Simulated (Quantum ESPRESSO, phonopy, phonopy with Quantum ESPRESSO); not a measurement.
# Be2C (Fm-3m): a volume series of phonon spectra, part 2 of 2

Wanted: mode Grüneisen parameters of Be2C and a free-energy fit over volumes.

What experiment has found for this phase:
- heat capacity C_P per formula unit 43.3 J/mol/K near room temperature (given in “High-Throughput Prediction of Finite-Temperature Properties using the Quasi-Harmonic Approximation”, 2016, arXiv:1603.06924)

Quantum ESPRESSO 7.5; DFT LDA, scalar-relativistic, plane waves, GBRV ultrasoft pseudopotentials.

So far. Step 13 (Self-consistent run, V/V0 0.985): The run ends at a pressure of 3.30 GPa. Step 14 (Born charges and dielectric tensor): The Born charges sum to zero within 0.057 e; the rest is removed before use. Acoustic frequencies in this log differ from zero by the error of the sum rule, which ph.x does not impose.

The database entry behind the starting cell differs from later determinations by our own check (0.1 to 0.3 % short, probably kX units), so it need not match the best structure at ambient conditions.

**16. Phonons, V/V0 0.985**

This step: DFT LDA, scalar-relativistic, plane waves, GBRV ultrasoft pseudopotentials (phonopy with Quantum ESPRESSO 4.10.0 / 7.5).

The job ended after 17 min (8 threads of Arm Neoverse V1, shared host).

Phonopy, LO-TO term from ph.x's tensors. The phonon branches at the labelled points (cm⁻¹):

| point | branch 1 | branch 2 | branch 3 | branch 4 | branch 5 | branch 6 | branch 7 | branch 8 | branch 9 |
| --- | --- | --- | --- | --- | --- | --- | --- | --- | --- |
| Γ | 0 | 0 | 0 | 694 | 694 | 736 | 736 | 736 | 980 |
| halfway | 307 | 307 | 551 | 617 | 662 | 662 | 769 | 769 | 994 |
| X | 439 | 439 | 450 | 668 | 668 | 752 | 752 | 842 | 984 |
| halfway | 435 | 449 | 476 | 655 | 690 | 751 | 754 | 830 | 967 |
| U | 441 | 479 | 526 | 616 | 738 | 747 | 758 | 799 | 922 |
| jump to K | 441 | 479 | 526 | 616 | 738 | 747 | 758 | 799 | 922 |
| halfway | 333 | 376 | 535 | 635 | 652 | 734 | 749 | 756 | 940 |
| Γ | 0 | 0 | 0 | 694 | 694 | 736 | 736 | 736 | 980 |
| halfway | 299 | 299 | 460 | 678 | 678 | 724 | 724 | 739 | 956 |
| L | 447 | 447 | 646 | 646 | 652 | 709 | 709 | 834 | 839 |
| halfway | 463 | 479 | 562 | 635 | 682 | 705 | 792 | 820 | 859 |
| W | 409 | 490 | 604 | 604 | 668 | 767 | 767 | 858 | 872 |
| halfway | 418 | 476 | 494 | 669 | 676 | 733 | 783 | 820 | 949 |
| X | 439 | 439 | 450 | 668 | 668 | 752 | 752 | 842 | 984 |

No mode is imaginary beyond numerical noise along the path. The highest zone-centre mode (no LO–TO term) moved by +1.8 % for a volume change of -1.5 %.

The time given is that of the 2 pw.x runs on displaced cells behind this step.

**17. Self-consistent run, V/V0 1.03**

This step: DFT LDA, scalar-relativistic, plane waves, GBRV ultrasoft pseudopotentials (Quantum ESPRESSO 7.5).

System of this step: Be2C. Symmetry: Fm-3m, No. 225, cubic system. Conventional cell: a = 4.312 Å, b = 4.312 Å, c = 4.312 Å, α = 90.00°, β = 90.00°, γ = 90.00°. Nearest to Be lie 4 C at 1.87 Å. Nearest to C lie 8 Be at 1.87 Å. Farther neighbours are not listed.

scf.in

```
&CONTROL
  calculation = 'scf'
  prefix      = 'x'
  outdir      = './tmp'
  pseudo_dir  = './pseudo'
  tprnfor     = .true.
  tstress     = .true.
/
&SYSTEM
  ibrav       = 0
  nat         = 3
  ntyp        = 2
  ecutwfc     = 45.0
  ecutrho     = 270.0
  occupations = 'fixed'
  nbnd        = 8
/
&ELECTRONS
  conv_thr         = 1.0d-12
  mixing_beta      = 0.7
  electron_maxstep = 100
/
ATOMIC_SPECIES
 Be      9.0122  Be.upf
 C      12.0110  C.upf
CELL_PARAMETERS angstrom
     0.000000000    2.155823677    2.155823677
     2.155823677    0.000000000    2.155823677
     2.155823677    2.155823677    0.000000000
ATOMIC_POSITIONS crystal
 Be     0.250000000   0.250000000   0.250000000
 Be     0.750000000   0.750000000   0.750000000
 C      0.000000000   0.000000000   0.000000000
K_POINTS automatic
 6 6 6 0 0 0
```

Command:

```console
$ OMP_NUM_THREADS=1 mpirun -n 8 pw.x -nk 8 -in scf.in > scf.out
```

Elapsed: 1.2 s, on 8 MPI ranks.

The run ends at a pressure of -6.13 GPa.

**18. Zone-centre response**

ph.in

```
phonons
&INPUTPH
  prefix = 'x'
  outdir = './tmp'
  fildyn = 'x.dyn'
  tr2_ph = 1.0d-18
  epsil  = .true.
/
0.000000000 0.000000000 0.000000000
```

scf.in is that of step 17.

Command:

```console
$ OMP_NUM_THREADS=1 mpirun -n 8 ph.x -nk 8 -in ph.in > ph.out
```

Elapsed: 12 s, on 8 MPI ranks.

The Born charges sum to zero within 0.062 e; the rest is removed before use. Acoustic frequencies in this log differ from zero by the error of the sum rule, which ph.x does not impose.

**19. A displaced supercell**

System of this step: Be2C. The cell holds 81 atoms: 54 Be and 27 C. Its edges and angles: a = 9.146 Å, b = 9.146 Å, c = 9.146 Å, α = 60.0°, β = 60.0°, γ = 60.0°. It derives from Be2C, repeated 3×3×3.

disp-00001.in

```
&CONTROL
  calculation = 'scf'
  prefix      = 'x'
  outdir      = './tmp'
  pseudo_dir  = './pseudo'
  tprnfor     = .true.
  disk_io     = 'none'
/
&SYSTEM
  ibrav       = 0
  nat         = 81
  ntyp        = 2
  ecutwfc     = 45.0
  ecutrho     = 270.0
  occupations = 'fixed'
  nbnd        = 164
/
&ELECTRONS
  conv_thr         = 1.0d-11
  mixing_beta      = 0.7
  electron_maxstep = 100
/
ATOMIC_SPECIES
 Be      9.0122  Be.upf
 C      12.0110  C.upf
CELL_PARAMETERS angstrom
     0.000000000    6.467471032    6.467471032
     6.467471032    0.000000000    6.467471032
     6.467471032    6.467471032    0.000000000
ATOMIC_POSITIONS crystal
 Be     0.085519990   0.083333333   0.083333333
 Be     0.416666667   0.083333333   0.083333333
 Be     0.750000000   0.083333333   0.083333333
 Be     0.083333333   0.416666667   0.083333333
 Be     0.416666667   0.416666667   0.083333333
 Be     0.750000000   0.416666667   0.083333333
 Be     0.083333333   0.750000000   0.083333333
 Be     0.416666667   0.750000000   0.083333333
[... 69 atom lines left out ...]
 C      0.666666667   0.333333333   0.666666667
 C      0.000000000   0.666666667   0.666666667
 C      0.333333333   0.666666667   0.666666667
 C      0.666666667   0.666666667   0.666666667
K_POINTS automatic
 3 3 3 0 0 0
```

Command:

```console
$ OMP_NUM_THREADS=1 mpirun -n 4 pw.x -nk 4 -in disp-00001.in > disp-00001.out
```

Run time: 17 min. Hardware: 4 MPI ranks.

**20. Phonons, V/V0 1.03**

This step: DFT LDA, scalar-relativistic, plane waves, GBRV ultrasoft pseudopotentials (phonopy with Quantum ESPRESSO 4.10.0 / 7.5).

Wall time 17 min (8 threads).

No mode is imaginary beyond numerical noise along the path. The highest zone-centre mode (no LO–TO term) moved by -3.5 % for a volume change of +3.0 %.

The time given is that of the 2 pw.x runs on displaced cells behind this step.

**21. Ground state at this cell, V/V0 0.97**

This step: DFT LDA, scalar-relativistic, plane waves, GBRV ultrasoft pseudopotentials (Quantum ESPRESSO 7.5).

System of this step: Be2C. It takes space group Fm-3m (No. 225, cubic). Conventional cell: a = 4.226 Å, b = 4.226 Å, c = 4.226 Å, α = 90.00°, β = 90.00°, γ = 90.00°. Be has 4 C at 1.83 Å nearest. Nearest to C lie 8 Be at 1.83 Å. Farther neighbours are not listed.

Changes to scf.in since step 18:

```diff
@@ -26,5 +26,5 @@
 CELL_PARAMETERS angstrom
-     0.000000000    2.155823677    2.155823677
-     2.155823677    0.000000000    2.155823677
-     2.155823677    2.155823677    0.000000000
+     0.000000000    2.113122823    2.113122823
+     2.113122823    0.000000000    2.113122823
+     2.113122823    2.113122823    0.000000000
 ATOMIC_POSITIONS crystal
```

Command:

```console
$ OMP_NUM_THREADS=1 mpirun -n 8 pw.x -nk 8 -in scf.in > scf.out
```

It took 1.3 s on 8 MPI ranks.

The run ends at a pressure of 6.89 GPa.

**22. Born charges and dielectric tensor**

ph.in is that of step 18.

scf.in is that of step 21.

Command:

```console
$ OMP_NUM_THREADS=1 mpirun -n 8 ph.x -nk 8 -in ph.in > ph.out
```

It took 11 s on 8 MPI ranks.

ε∞:

```
7.09 0.00 0.00
0.00 7.09 0.00
0.00 0.00 7.09
```

The Born charges sum to zero within 0.056 e; the rest is removed before use. Acoustic frequencies in this log differ from zero by the error of the sum rule, which ph.x does not impose.

**23. Forces on a displaced cell**

System of this step: Be2C. The cell holds 81 atoms: 54 Be and 27 C. Cell: a = 8.965 Å, b = 8.965 Å, c = 8.965 Å, α = 60.0°, β = 60.0°, γ = 60.0°. It derives from Be2C, repeated 3×3×3.

Changes to disp-00001.in since step 19:

```diff
@@ -26,7 +26,7 @@
 CELL_PARAMETERS angstrom
-     0.000000000    6.467471032    6.467471032
-     6.467471032    0.000000000    6.467471032
-     6.467471032    6.467471032    0.000000000
+     0.000000000    6.339368469    6.339368469
+     6.339368469    0.000000000    6.339368469
+     6.339368469    6.339368469    0.000000000
 ATOMIC_POSITIONS crystal
- Be     0.085519990   0.083333333   0.083333333
+ Be     0.085564176   0.083333333   0.083333333
  Be     0.416666667   0.083333333   0.083333333
```

Command:

```console
$ OMP_NUM_THREADS=1 mpirun -n 4 pw.x -nk 4 -in disp-00001.in > disp-00001.out
```

Run time: 17 min. Hardware: 4 MPI ranks; 66 min of CPU time.

**24. Phonons, V/V0 0.97**

This step: DFT LDA, scalar-relativistic, plane waves, GBRV ultrasoft pseudopotentials (phonopy with Quantum ESPRESSO 4.10.0 / 7.5).

The job ended after 17 min (8 threads).

Phonopy, LO-TO term from ph.x's tensors. The phonon branches at the labelled points (cm⁻¹):

| point | branch 1 | branch 2 | branch 3 | branch 4 | branch 5 | branch 6 | branch 7 | branch 8 | branch 9 |
| --- | --- | --- | --- | --- | --- | --- | --- | --- | --- |
| Γ | 0 | 0 | 0 | 712 | 712 | 750 | 750 | 750 | 996 |
| halfway | 314 | 314 | 559 | 629 | 674 | 674 | 787 | 787 | 1009 |
| X | 450 | 450 | 462 | 675 | 675 | 771 | 771 | 855 | 997 |
| halfway | 447 | 461 | 487 | 662 | 698 | 770 | 774 | 844 | 979 |
| U | 452 | 491 | 538 | 623 | 750 | 761 | 777 | 813 | 936 |
| jump to K | 452 | 491 | 538 | 623 | 750 | 761 | 777 | 813 | 936 |
| halfway | 340 | 380 | 545 | 648 | 663 | 753 | 767 | 768 | 955 |
| Γ | 0 | 0 | 0 | 712 | 712 | 750 | 750 | 750 | 996 |
| halfway | 302 | 302 | 470 | 691 | 691 | 742 | 742 | 750 | 971 |
| L | 451 | 451 | 658 | 658 | 667 | 729 | 729 | 845 | 851 |
| halfway | 472 | 487 | 572 | 644 | 698 | 721 | 810 | 832 | 872 |
| W | 421 | 501 | 616 | 616 | 678 | 782 | 782 | 875 | 885 |
| halfway | 430 | 487 | 505 | 677 | 682 | 753 | 801 | 833 | 962 |
| X | 450 | 450 | 462 | 675 | 675 | 771 | 771 | 855 | 997 |

No mode is imaginary beyond numerical noise along the path. The highest zone-centre mode (no LO–TO term) moved by +3.6 % for a volume change of -3.0 %.

The time given is that of the 2 pw.x runs on displaced cells behind this step.

**25. Self-consistent run, V/V0 1.05**

This step: DFT LDA, scalar-relativistic, plane waves, GBRV ultrasoft pseudopotentials (Quantum ESPRESSO 7.5).

System of this step: Be2C. The structure is cubic, space group Fm-3m (No. 225). Conventional cell: a = 4.339 Å, b = 4.339 Å, c = 4.339 Å, α = 90.00°, β = 90.00°, γ = 90.00°. Nearest to Be lie 4 C at 1.88 Å. Nearest to C lie 8 Be at 1.88 Å. Farther neighbours are not listed.

Changes to scf.in since step 22:

```diff
@@ -26,5 +26,5 @@
 CELL_PARAMETERS angstrom
-     0.000000000    2.113122823    2.113122823
-     2.113122823    0.000000000    2.113122823
-     2.113122823    2.113122823    0.000000000
+     0.000000000    2.169687876    2.169687876
+     2.169687876    0.000000000    2.169687876
+     2.169687876    2.169687876    0.000000000
 ATOMIC_POSITIONS crystal
```

Command:

```console
$ OMP_NUM_THREADS=1 mpirun -n 8 pw.x -nk 8 -in scf.in > scf.out
```

Elapsed: 1.3 s, on 8 MPI ranks; 10 s of CPU time.

The run ends at a pressure of -9.76 GPa.

**26. Zone-centre response**

ph.in is that of step 22.

scf.in is that of step 25.

Command:

```console
$ OMP_NUM_THREADS=1 mpirun -n 8 ph.x -nk 8 -in ph.in > ph.out
```

Run time: 12 s. Hardware: 8 MPI ranks.

ε∞:

```
7.29 0.00 0.00
0.00 7.29 0.00
0.00 0.00 7.29
```

The Born charges sum to zero within 0.064 e; the rest is removed before use. Acoustic frequencies in this log differ from zero by the error of the sum rule, which ph.x does not impose.

**27. A displaced supercell**

System of this step: Be2C. The cell holds 81 atoms: 54 Be and 27 C. Cell: a = 9.205 Å, b = 9.205 Å, c = 9.205 Å, α = 60.0°, β = 60.0°, γ = 60.0°. It derives from Be2C, repeated 3×3×3.

Changes to disp-00001.in since step 23:

```diff
@@ -26,7 +26,7 @@
 CELL_PARAMETERS angstrom
-     0.000000000    6.339368469    6.339368469
-     6.339368469    0.000000000    6.339368469
-     6.339368469    6.339368469    0.000000000
+     0.000000000    6.509063629    6.509063629
+     6.509063629    0.000000000    6.509063629
+     6.509063629    6.509063629    0.000000000
 ATOMIC_POSITIONS crystal
- Be     0.085564176   0.083333333   0.083333333
+ Be     0.085506017   0.083333333   0.083333333
  Be     0.416666667   0.083333333   0.083333333
```

Command:

```console
$ OMP_NUM_THREADS=1 mpirun -n 4 pw.x -nk 4 -in disp-00001.in > disp-00001.out
```

Elapsed: 18 min, on 4 MPI ranks; 72 min of CPU time.

**28. Lattice dynamics at this volume, V/V0 1.05**

This step: DFT LDA, scalar-relativistic, plane waves, GBRV ultrasoft pseudopotentials (phonopy with Quantum ESPRESSO 4.10.0 / 7.5).

Elapsed: 18 min, on 8 threads; 2.1 h of CPU time.

No mode is imaginary beyond numerical noise along the path. The highest zone-centre mode (no LO–TO term) moved by -5.7 % for a volume change of +5.0 %.

The time given is that of the 2 pw.x runs on displaced cells behind this step.

**29. Mode Grüneisen parameters**

This step: DFT LDA, scalar-relativistic, plane waves, GBRV ultrasoft pseudopotentials (phonopy 4.10.0).

This step gave:

- share of modes with a negative Grüneisen parameter: 0

Mean Grüneisen, by row:

| T (K) | heat-capacity-weighted mean | root mean square |
| --- | --- | --- |
| 50 | 1.054 | 1.089 |
| 100 | 1.188 | 1.231 |
| 200 | 1.247 | 1.282 |
| 300 | 1.249 | 1.282 |
| 500 | 1.245 | 1.277 |
| 800 | 1.242 | 1.274 |

Table of mean mode Grueneisen parameter by wavenumber:

| wavenumber (cm⁻¹) | mean mode Grueneisen parameter |
| --- | --- |
| 16 | - |
| 49 | - |
| 82 | 0.988 |
| 115 | 1.04 |
| 148 | 1.15 |
| 181 | 0.96 |
| 214 | 1.02 |
| 247 | 1.14 |
| 280 | 1.04 |
| 312 | 1.07 |
| 345 | 1.14 |
| 378 | 1.14 |
| 411 | 1.41 |
| 444 | 1.2 |
| 477 | 1.29 |
| 510 | 1.36 |
| 543 | 1.27 |
| 576 | 1.29 |
| 608 | 1.19 |
| 641 | 1.16 |
| 674 | 1.26 |
| 707 | 1.49 |
| 740 | 1.37 |
| 773 | 1.21 |
| 806 | 1.05 |
| 838 | 1.02 |
| 871 | 0.994 |
| 904 | 0.969 |
| 937 | 0.966 |
| 970 | 0.955 |

Volume series, by row:

| V/V0 | V (Å³/atom) | pressure (GPa) | E - E0 (meV/atom) | gap (eV) | zero-point energy (meV/atom) | lowest on the path (cm⁻¹) | highest at Gamma without the LO-TO term (cm⁻¹) |
| --- | --- | --- | --- | --- | --- | --- | --- |
| 0.97 | 6.29 | 6.893 | 4.34 | 1.217 | 123.5 | 0.1 | 749.5 |
| 0.985 | 6.388 | 3.3 | 1.138 | 1.21 | 121.2 | 0.1 | 736.2 |
| 1 | 6.485 | -0.057 | 0 | 1.202 | 119 | 0.1 | 723.2 |
| 1.015 | 6.582 | -3.198 | 0.854 | 1.194 | 116.8 | 0.1 | 710.6 |
| 1.03 | 6.68 | -6.134 | 3.565 | 1.187 | 114.7 | 0.1 | 698 |
| 1.05 | 6.809 | -9.757 | 9.862 | 1.177 | 111.9 | 0.1 | 681.9 |

Optical frequency at Gamma without the LO-TO term against V/V0:

| V/V0 | mode 4 (cm⁻¹) | mode 7 (cm⁻¹) |
| --- | --- | --- |
| 0.9700 | 712 | 750 |
| 0.9850 | 694 | 736 |
| 1.0000 | 676 | 723 |
| 1.0150 | 658 | 711 |
| 1.0300 | 641 | 698 |
| 1.0500 | 618 | 682 |

Grüneisen at points, by row:

| point | branch | frequency (cm⁻¹) | mode Grüneisen parameter |
| --- | --- | --- | --- |
| Γ | 4 | 675.7 | 1.75 |
| Γ | 6 | 723.2 | 1.18 |
| Γ | 9 | 964.9 | 1.05 |
| X | 1 | 427.3 | 1.74 |
| X | 3 | 439.1 | 1.67 |
| X | 4 | 660.8 | 0.76 |
| X | 6 | 732.5 | 1.69 |
| X | 8 | 828.6 | 1.03 |
| X | 9 | 972.4 | 0.81 |
| U | 1 | 430.6 | 1.66 |
| U | 2 | 467.5 | 1.64 |
| U | 3 | 514.7 | 1.47 |
| U | 4 | 610.1 | 0.7 |
| U | 5 | 721.4 | 1.59 |
| U | 6 | 738.1 | 0.73 |
| U | 7 | 738.9 | 1.68 |
| U | 8 | 786.3 | 1.1 |
| U | 9 | 909.5 | 0.93 |
| K | 1 | 430.6 | 1.66 |
| K | 2 | 467.5 | 1.64 |
| K | 3 | 514.7 | 1.47 |
| K | 4 | 610.1 | 0.7 |
| K | 5 | 721.4 | 1.59 |
| K | 6 | 738.1 | 0.73 |
| K | 7 | 738.9 | 1.68 |
| K | 8 | 786.3 | 1.1 |
| K | 9 | 909.5 | 0.93 |
| L | 1 | 443.3 | 0.55 |
| L | 3 | 633.7 | 1.24 |
| L | 5 | 637.1 | 1.56 |
| L | 6 | 690 | 1.84 |
| L | 8 | 824.3 | 0.81 |
| L | 9 | 827 | 0.93 |
| W | 1 | 397.6 | 1.92 |
| W | 2 | 478.9 | 1.49 |
| W | 3 | 592.7 | 1.32 |
| W | 5 | 657.9 | 1.03 |
| W | 6 | 753.7 | 1.18 |
| W | 8 | 842.6 | 1.23 |
| W | 9 | 860.2 | 0.92 |

The printed pressures lie 0.20 GPa below −dE/dV of the same runs on average, in a series that spans 17 GPa: energy and stress disagree, as they do when the basis is incomplete, so the pressures are not converged.

**30. Free-energy fit**

Numbers from this step:

* volume expansion coefficient at 300 K: 19.9 1e-6/K
* isothermal bulk modulus at 300 K: 206.3 GPa
* C_P at 300 K: 12.72 J/mol-atom/K
* Grüneisen parameter at 300 K: 1.294

Energy (each curve on its own zero) against volume; values in meV/atom:

| volume (Å³/atom) | static | F at 0 K | F at 300 K | F at 1300 K |
| --- | --- | --- | --- | --- |
| 6.290 | 4.34 | 9.99 | 10.6 | 21.1 |
| 6.388 | 1.14 | 4.52 | 4.92 | 11.3 |
| 6.485 | 0 | 1.15 | 1.31 | 3.66 |
| 6.582 | 0.85 | -0.16 | -0.26 | -1.99 |
| 6.680 | 3.56 | 0.38 | 0.01 | -5.92 |
| 6.809 | 9.86 | 3.89 | 3.14 | -8.39 |

Phonopy-qha, vinet fit of F(V) at each temperature; no electronic free energy. Qha vinet, by row:

| T (K) | fitted volume (Å³/atom) | alpha_V (1e-6/K) | B_T (GPa) | C_P (J/mol-atom/K) | Grueneisen |
| --- | --- | --- | --- | --- | --- |
| 100 | 6.602 | 1.58 | 209 | 0.977 | 1.358 |
| 150 | 6.603 | 5.36 | 208.7 | 3.395 | 1.308 |
| 200 | 6.605 | 10.46 | 208.1 | 6.667 | 1.299 |
| 250 | 6.61 | 15.52 | 207.3 | 9.915 | 1.296 |
| 300 | 6.615 | 19.9 | 206.3 | 12.72 | 1.294 |
| 350 | 6.623 | 23.51 | 205.2 | 15.02 | 1.294 |
| 400 | 6.631 | 26.42 | 203.9 | 16.85 | 1.294 |
| 450 | 6.64 | 28.78 | 202.7 | 18.31 | 1.295 |
| 500 | 6.65 | 30.72 | 201.3 | 19.49 | 1.296 |
| 550 | 6.661 | 32.33 | 200 | 20.45 | 1.298 |
| 600 | 6.672 | 33.69 | 198.7 | 21.24 | 1.3 |
| 650 | 6.683 | 34.87 | 197.3 | 21.89 | 1.302 |
| 700 | 6.695 | 35.9 | 195.9 | 22.45 | 1.305 |
| 750 | 6.707 | 36.83 | 194.4 | 22.93 | 1.307 |
| 800 | 6.72 | 37.66 | 193 | 23.34 | 1.31 |
| 850 | 6.732 | 38.43 | 191.6 | 23.7 | 1.313 |

Table of volume expansion coefficient, phonopy-qha, Vinet by temperature:

temperature (K), volume expansion coefficient, phonopy-qha, Vinet (1e-6/K) and a bar:
```
       75        0.6 
      100        1.6 #
      125        3.2 ##
      150        5.4 ####
      175        7.8 ######
      200       10.5 ########
      225       13.1 ##########
      250       15.5 ############
      275       17.8 ##############
      300       19.9 ###############
      325       21.8 #################
      350       23.5 ##################
      375       25.0 ###################
      400       26.4 ####################
      425       27.7 #####################
      450       28.8 ######################
      475       29.8 #######################
      500       30.7 ########################
      525       31.6 ########################
      550       32.3 #########################
      575       33.0 #########################
      600       33.7 ##########################
      625       34.3 ##########################
      650       34.9 ###########################
      675       35.4 ###########################
      700       35.9 ############################
      725       36.4 ############################
      750       36.8 ############################
      775       37.2 #############################
      800       37.7 #############################
      825       38.0 #############################
      850       38.4 ##############################
      875       38.8 ##############################
```

The fit gives a volume expansion of 19.9 × 10⁻⁶/K at 300 K.

**31. Results**

```json
{
  "volume expansion coefficient at 300 K": "19.9 1e-6/K",
  "isothermal bulk modulus at 300 K": "206.3 GPa",
  "C_P at 300 K": "12.72 J/mol-atom/K",
  "Grüneisen parameter at 300 K": "1.294",
  "mean mode Grüneisen parameter at 300 K": "1.25"
}
```

Near room temperature Be2C expands by 19.9 × 10⁻⁶/K in volume by LDA, with C_P = 12.7 J/(mol K) per mole of atoms and B_T = 206 GPa. The table stops at 875 K because beyond it the fitted volume comes within 1 % of the largest computed cell, where the fit loses its support. C_P at room temperature is 51 % of the classical 3R an atom, so the stiffest modes are still partly frozen out. A measured heat capacity per formula unit near room temperature is 43.3 J/mol/K (arXiv:1603.06924); the calculated 38.2 J/mol/K differs by -12 %. The heat-capacity-weighted Grüneisen parameter goes from 1.05 at 50 K to 1.24 at 800 K. Weighting γ by the density of states and each mode's heat capacity at 300 K, modes below 330 cm⁻¹ give about 5 % of the sum of γC that drives the expansion, those up to 670 cm⁻¹ 59 % and the rest 35 %. Among the labelled points γ is largest for branch 1 at W (398 cm⁻¹, 1.9) and smallest for branch 1 at L (443 cm⁻¹, 0.55). The printed pressures lie 0.20 GPa below −dE/dV of the same runs on average, in a series that spans 17 GPa: energy and stress disagree, as they do when the basis is incomplete, so the pressures are not converged. The supercell is 7.5 Å across at its narrowest and was not tested against a larger one: only its own wavevectors are exact, and acoustic branches between them, with the entropy at low temperature, can be off.

[Logs are printed without paths, hosts, clocks, repeated set-up lines and the standing remarks that a program may print on its own settings, such as how far it seeks lower states.]

[Hosts, paths, dates, database ids (printed as entryN), source tags and the programs' standing remarks are cut or masked in the printed files.]

[A step with changed settings may run another functional than the one named; its input shows which.]

[Of the runs on displaced cells, only some may be shown.]
